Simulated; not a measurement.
# Static permittivity of zinc-blende AlN under expansion, and its effect on equivalent oxide thickness

An insulating film in a capacitor or gate stack is valued for its permittivity, and part of that permittivity comes from ions moving in the field. Expansion loosens the bonds and should let the ions move further. We ask how strongly this acts in zinc-blende AlN, the metastable cubic form of a compound that normally crystallises as wurtzite. A straight-line law is fitted near the rest volume and tested on a run at larger volume, kept out of the fit.

## From the polar mode to a law in volume

Zinc-blende AlN has two atoms per primitive cell, of volume V, and one threefold polar vibration. For a field E along a cube axis, one partner of this mode responds. With reduced mass μ, Born charge Z, transverse frequency ω and relative displacement u, static balance in the harmonic approximation reads (Gaussian units)

μω²u = eZE

The ionic polarisation is eZu/V. Multiplied by 4π/E, it gives the lattice part of the static dielectric constant ε₀ above the optical value ε∞:

ε₀ − ε∞ = 4πe²Z²/(μVω²)

This is the general sum over infrared-active modes, (4πe²/V) Σ Z̃²/ω², with a single term and Z̃² = Z²/μ. Its inverse is

Y = 1/(ε₀ − ε∞) = μVω²/(4πe²Z²)

The restoring force is a short-range stiffness less a dipolar term:

μω² = K_short − K_dip

Both weaken on expansion, the dipolar term roughly as 1/V. The mode softens because the short-range stiffness falls faster. If Z is taken as constant and γ = −d ln ω/d ln V, then

d ln Y/d ln V = 1 − 2γ

To first order in the expansion X = V/V₀ − 1, Y is therefore a straight line:

Y ≈ a + bX

The linearity is an approximation for small X. Even a strictly linear ω² would leave a quadratic term in the product Vω².

## The fit and the expanded crystal

| quantity | symbol | value | unit | origin |
| --- | --- | --- | --- | --- |
| expansion of the withheld run | X^* | 6 | % | imposed in the run |
| optical permittivity there | ε_∞^* | 4.755 | – | computed [1] |
| static permittivity at rest | ε_0(V_0) | 8.648 | – | computed [1] |
| film thickness | t | 1.5 | nm | chosen condition |
| interfacial SiO₂ | t_i | 0.5 | nm | chosen condition |
| reference permittivity in the definition of the equivalent oxide thickness (that of thermal SiO₂) | κ_SiO_2 | 3.9 | – | chosen condition: the customary reference value, no measurement cited |

[1] Computed: unnamed code, plane waves and PAW, PBE, linear response at the zone centre, on cells relaxed at the same level.

The five volumes near rest give the sums for a least-squares line.

Static and optical permittivity; X = V/V₀ − 1, Y = 1/(ε₀ − ε∞); u = X less its mean, w = Y less its mean; the sums of the last two columns are S_xx and S_xy (computed: unnamed code, plane waves and PAW, PBE, linear response at the zone centre, on cells relaxed at the same level):

| ε₀ | ε∞ | X (%) | Y | u | w | u² | u·w |
| --- | --- | --- | --- | --- | --- | --- | --- |
| 8.260 | 4.548 | −4.0 | 0.26937 | −3.00 | 0.015600 | 9.000 | −0.04680 |
| 8.450 | 4.585 | −2.0 | 0.25873 | −1.00 | 0.004960 | 1.000 | −0.00496 |
| 8.548 | 4.604 | −1.0 | 0.25356 | 0.00 | −0.000210 | 0.000 | 0.00000 |
| 8.648 | 4.623 | 0.0 | 0.24849 | 1.00 | −0.005280 | 1.000 | −0.00528 |
| 8.854 | 4.665 | 2.0 | 0.23870 | 3.00 | −0.015070 | 9.000 | −0.04521 |
| sum |  | −5.0 | 1.26885 |  |  | 20.000 | −0.10225 |
| mean |  | −1.00 | 0.253770 |  |  |  |  |

The slope is

b = S_xy/S_xx = −0.10225/20.000 = −0.005112 per %

and the value of the line at rest is

a = Ȳ − bX̄ = 0.253770 − (−0.005112) × (−1.00) = 0.248658

The ratio b/a says that Y falls, and the lattice part grows, by about 2 % for each per cent of volume. Hence 1 − 2γ ≈ −2 and γ ≈ 1.5: ω² falls by about 3 % per per cent, and the factor V takes back one of the three.

At 6 % expansion,

Y∗ = 0.248658 − 0.005112 × 6.000 = 0.2180

ε₀∗ = ε∞∗ + 1/Y∗ = 4.755 + 1/0.2180 = 9.342

For contrast, we draw a straight line in ε₀ itself, with its slope taken from the rows at −2 % and +2 %:

ε₀,lin∗ = 8.648 + (8.854 − 8.450)/4 × 6.000 = 9.254

## Equivalent oxide thickness

Capacitors in series add their values of t/κ. Expressed as a thickness of SiO₂, a film on an interfacial oxide layer has

EOT = tᵢ + t κ(SiO₂)/κ

At rest and at the expanded volume this gives

EOT₀ = 0.5 nm + 1.5 nm × 3.9/8.648 = 1.18 nm

EOT∗ = 0.5 nm + 1.5 nm × 3.9/9.342 = 1.13 nm

The gain is 0.05 nm at fixed film thickness. If the same film were itself stretched by 6 % in volume, it would be about 2 % thicker and would lose roughly 0.01 nm of that gain.

## What the test shows

| quantity | this estimate | held against | unit | estimate less reference |
| --- | --- | --- | --- | --- |
| static permittivity, inverse law | 9.342 | 9.293 (a) | – | +0.049 (+0.5 %) |
| static permittivity, linear law | 9.254 | 9.293 (a) | – | −0.039 (−0.4 %) |

(a) Full calculation of the withheld run, as in [1].

The reference is a full linear-response calculation at the same PBE level, so the comparison tests the volume laws and not PBE against nature. The inverse law also received ε∞∗ from the withheld run; only its lattice part is predicted. The linear law received nothing from that run. A fairer scale than the whole permittivity is its computed rise from rest, about 0.65. The inverse law misses this by about 8 %, the linear law by about 6 %, on opposite sides.

The table shows why the inverse law overshoots. Y falls by about 0.011 between −4 % and −2 %, but by only about 0.0098 between rest and +2 %, so it bends upwards and the straight line runs too low. In the full calculation γ stays close to 1.5 over the whole range. This gives roughly Y ∝ V⁻² and a relative second-order term of 3X². The test point lies 7 % from the centre of the fit, so the line should be low by 1 to 1.5 %. This would raise ε₀∗ by roughly 0.05 to 0.07, close to the miss found.

The same exponent makes the lattice part grow roughly as V², a curve that also bends upwards. The optical part bends upwards too and supplies about a third of the linear law's miss. A straight line in ε₀ therefore falls short, and the two laws bracket the result. For this stiff crystal the inverse law has no advantage over the simpler one.

The computed lattice part rises from about 4.0 to about 4.5, or by about 13 %. The Born charge changes by less than 1 % over this range, so the rise comes from mode softening. For the oxide thickness the choice of law is immaterial, since it shifts the result by less than 0.01 nm. An error of 5 % in the PBE permittivity would matter more: it would move either thickness by about 0.03 nm, though largely in common.

## Range of validity

- **Expansion:** The line serves for a few per cent about rest. It would reach zero near 50 % expansion, which is no prediction of a soft mode in AlN. In a crystal that does approach such an instability, anharmonic forces take over.
- **Temperature:** The harmonic, static formula holds while thermal motion shifts ω little at fixed volume. At high temperature, phonon interactions add a shift of their own. Heating alone expands so stiff a crystal by far less than 6 %.
- **Frequency and doping:** The field must vary slowly compared with the polar vibration, and the crystal must remain insulating. With many free carriers, their screening dominates.
- **Films:** A film of 1.5 nm is only a few cubic cells thick, so its surfaces affect the response. Clamping to a substrate strains it unequally in different directions and splits the threefold mode. Polycrystalline or amorphous films depart further from the bulk cubic crystal. The gain of 0.05 nm therefore shows the scale of the effect and is no design rule.

Measured cost of this study's runs, whether or not they are used above (PBE, AlN, 2 atoms, cutoff 420 eV), all on 4 threads of Arm Neoverse V1, shared host:

| run | k-mesh | runs | wall time |
| --- | --- | --- | --- |
| cell relaxation | 10×10×10 | 1 | 2.9 s |
| cell relaxation | 12×12×12 | 1 | 1.8 s |
| DFPT phonons and Raman tensors | 12×12×12 | 1 | 34 s |
| SCF | 12×12×12 | 9 | 0.53 to 0.66 s each |
| DFPT phonons | 12×12×12 | 9 | 5.9 to 12 s each |

[Starting structures of one or more of these runs were taken from the Materials Project.]
